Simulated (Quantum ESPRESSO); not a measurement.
# GaP (F-43m): converging a phonon run, part 4 of 4

Aim: how the phonons of GaP (F-43m) move with one setting, and at what cost.

Quantum ESPRESSO 7.5; DFT LDA, scalar-relativistic, plane waves, PseudoDojo norm-conserving pseudopotentials.

So far. Step 18 (Zone-centre response, k mesh 14×14×14): The highest optical mode without the LO-TO term lies at 365.2 cm⁻¹, -0.0 from the run before. The relaxed cell has a = 5.387 Å (conventional setting).

### 20. Zone-centre response, k mesh 16×16×16

It starts from a fresh copy of the ground state of step 19.

The input, ph.in:

```
phonons
&INPUTPH
  prefix = 'x'
  outdir = './tmp'
  fildyn = 's.dyn'
  tr2_ph = 1.0d-18
  epsil  = .true.
/
0.000000000000 0.000000000000 0.000000000000
```

On the command line:

```bash
$ OMP_NUM_THREADS=1 mpirun -n 4 ph.x -nk 4 -in ph.in > ph.out
```

The program printed:

```text
[banners, grids, parts of the stress and lines that vanish by symmetry left out]
[banner, memory and clock lines left out]
Program PHONON v.7.5

[...]
Exchange-correlation= PW
                           (   1   4   0   0   0   0   0)
[...]
kinetic-energy cut-off    =      88.0000  Ry
     charge density cut-off    =     352.0000  Ry
     convergence threshold     =      1.0E-18
[...]
Exchange-correlation= PW
                           (   1   4   0   0   0   0   0)
[...]
q = (   0.0000000   0.0000000   0.0000000 )
     25 Sym.Ops. (with q -> -q+G )
     G cutoff =  924.1157  (  29603 G-vectors)     FFT grid: ( 45, 45, 45)
     number of k points=   145
[...]
Mode symmetry, T_d (-43m)  point group:
[...]
Dielectric constant
[...]
End of electric fields calculation
          Dielectric constant in cartesian axis
          (      10.690926108       0.000000000       0.000000000 )
[...]
Ey  (       -0.00000        2.04607       -0.00000 )
      Ez  (        0.00000       -0.00000        2.04607 )
           atom    2  P     Mean Z*:       -2.04710
      Ex  (       -2.04710       -0.00000        0.00000 )
      Ey  (       -0.00000       -2.04710        0.00000 )
      Ez  (       -0.00000        0.00000       -2.04710 )
          Effective charges Sum: Mean:       -0.00103
[...]
Effective charges (d Force / dE) in cartesian axis with asr applied:
           atom    1  Ga    Mean Z*:        2.04658
[...]
atom    2  P     Mean Z*:       -2.04658
[...]
q = (    0.000000000   0.000000000   0.000000000 )
[...]
freq (    1) =       0.080631 [THz] =       2.689553 [cm-1]
     freq (    2) =       0.080631 [THz] =       2.689553 [cm-1]
     freq (    3) =       0.080631 [THz] =       2.689553 [cm-1]
     freq (    4) =      10.947176 [THz] =     365.158490 [cm-1]
     freq (    5) =      10.947176 [THz] =     365.158490 [cm-1]
     freq (    6) =      10.947176 [THz] =     365.158490 [cm-1]
[...]
Mode symmetry, T_d (-43m)  point group:
     freq (   1-   3) =          2.7  [cm-1]   --> T_2  G_15 P_4   I+R
     freq (   4-   6) =        365.2  [cm-1]   --> T_2  G_15 P_4   I+R
```

The job ended after 17 min (4 MPI ranks of Arm Neoverse V1, shared host; 69 min of CPU time).

The highest optical mode without the LO-TO term lies at 365.2 cm⁻¹, +0.0 from the run before.

### 21. The series together: k divisions

No sum rule. Series, by row:

```csv
k divisions (longest),mode 1 (cm⁻¹),mode 2 (cm⁻¹),mode 3 (cm⁻¹),mode 4 (cm⁻¹),mode 5 (cm⁻¹),mode 6 (cm⁻¹),mean ε∞,pressure (GPa),CPU time (s)
4,2.67,2.67,2.67,367.8,367.8,367.8,20.27,0.46,243
6,1.86,1.86,1.86,365.6,365.6,365.6,13.44,0.03,463.8
8,3.14,3.14,3.14,365.3,365.3,365.3,11.59,0,905
10,2.85,2.85,2.85,365.2,365.2,365.2,10.99,0,1373
12,2.65,2.65,2.65,365.2,365.2,365.2,10.79,0.01,2063
14,2.61,2.61,2.61,365.2,365.2,365.2,10.72,0.01,3000
16,2.69,2.69,2.69,365.2,365.2,365.2,10.69,0.01,4275
```

Shifts of the modes along the series. Frequency less that of the tightest run, optical mode 1 against k divisions:

```
k divisions  frequency less that of the tightest run, optical mode 1 (cm⁻¹)
       4.00                                                            2.68
       6.00                                                            0.48
       8.00                                                            0.12
      10.00                                                            0.03
      12.00                                                            0.01
      14.00                                                               0
      16.00                                                               0
```

The optical modes lie up to 2.7 cm⁻¹ from the reference run of the series, and 0.00 cm⁻¹ in the run next to it. These are the frequencies of ph.x before the sum rule.

### 22. Results

| Quantity | Value |
| --- | --- |
| space group after relaxation | F-43m |
| volume per atom | 19.5 Å³ |
| gap on the k-mesh | 1.44 eV |
| highest optical zone-centre mode (no LO-TO term) | 365.3 cm⁻¹ |
| highest mode moved by the LO-TO term (probably not converged in the k mesh) | 394.7 cm⁻¹ |
| mean high-frequency dielectric constant (probably not converged in the k mesh) | 11.6 |
| largest Born charge in size (third of the trace) (probably not converged in the k mesh) | 2.16 e |
| mean static dielectric constant (probably not converged in the k mesh) | 13.5 |
| imaginary optical modes at the zone centre (no q mesh in this session) | none |
| shift between the two tightest values of k divisions | 0 cm⁻¹ |

What this shows: The step to the tightest k divisions moves no mode (acoustic ones at Γ apart) by more than 0.05 cm⁻¹, and from k divisions 6 on these modes hold within 1 cm⁻¹ of the tightest run. Over the series in k divisions the highest listed mode runs from 365.2 to 367.8 cm⁻¹ and the CPU time spans a factor of 18. At the LDA level the optical modes of GaP (F-43m) at the zone centre (no LO-TO term) lie at 365 cm⁻¹. Along the directions run, the highest mode that the macroscopic field moves lies at 395 cm⁻¹. Lattice motion raises the mean dielectric constant from 11.59 to 13.53. The Born charges miss their sum rule by 0.12 e, a sign that the k mesh or the cutoff is short for the field response. ε∞, the Born charges and what follows from them are probably not converged in the k mesh. The Lyddane-Sachs-Teller relation holds: (ωLO/ωTO)² is 1.17 and ε₀/ε∞ is 1.17. These are harmonic frequencies at zero temperature: anharmonic shifts and linewidths and thermal expansion are left out.

Comparison with the measured values:

```
                         quantity  measured  LDA PseudoDojo norm-conserving, Quantum ESPRESSO
   Raman mode, TO at Gamma (cm⁻¹)     367.3                                      365 (-0.5 %)
infrared mode, TO at Gamma (cm⁻¹)     366.3                                      365 (-0.3 %)
```

Measured values from arxiv:2105.06662 (2021).

How well it matches: The Raman mode is off by -0.5 %: good agreement. The infrared mode is off by -0.3 %: good agreement. The grades are ours: good and fair within 3 and 7 % for the Raman mode and 3 and 7 % for the infrared mode. Zero-point motion and thermal expansion (measured at up to 300 K) are not in the computed Raman mode and infrared mode. Limits of convergence are named above.

[Host names and launcher messages were left out of these logs when they were recorded.]

[Logs are printed without paths, hosts, clocks, repeated set-up lines and the standing remarks that a program may print on its own settings, such as how far it seeks lower states.]

[Hosts, paths, dates, database ids (printed as entryN), source tags and the programs' standing remarks are cut or masked in the printed files.]
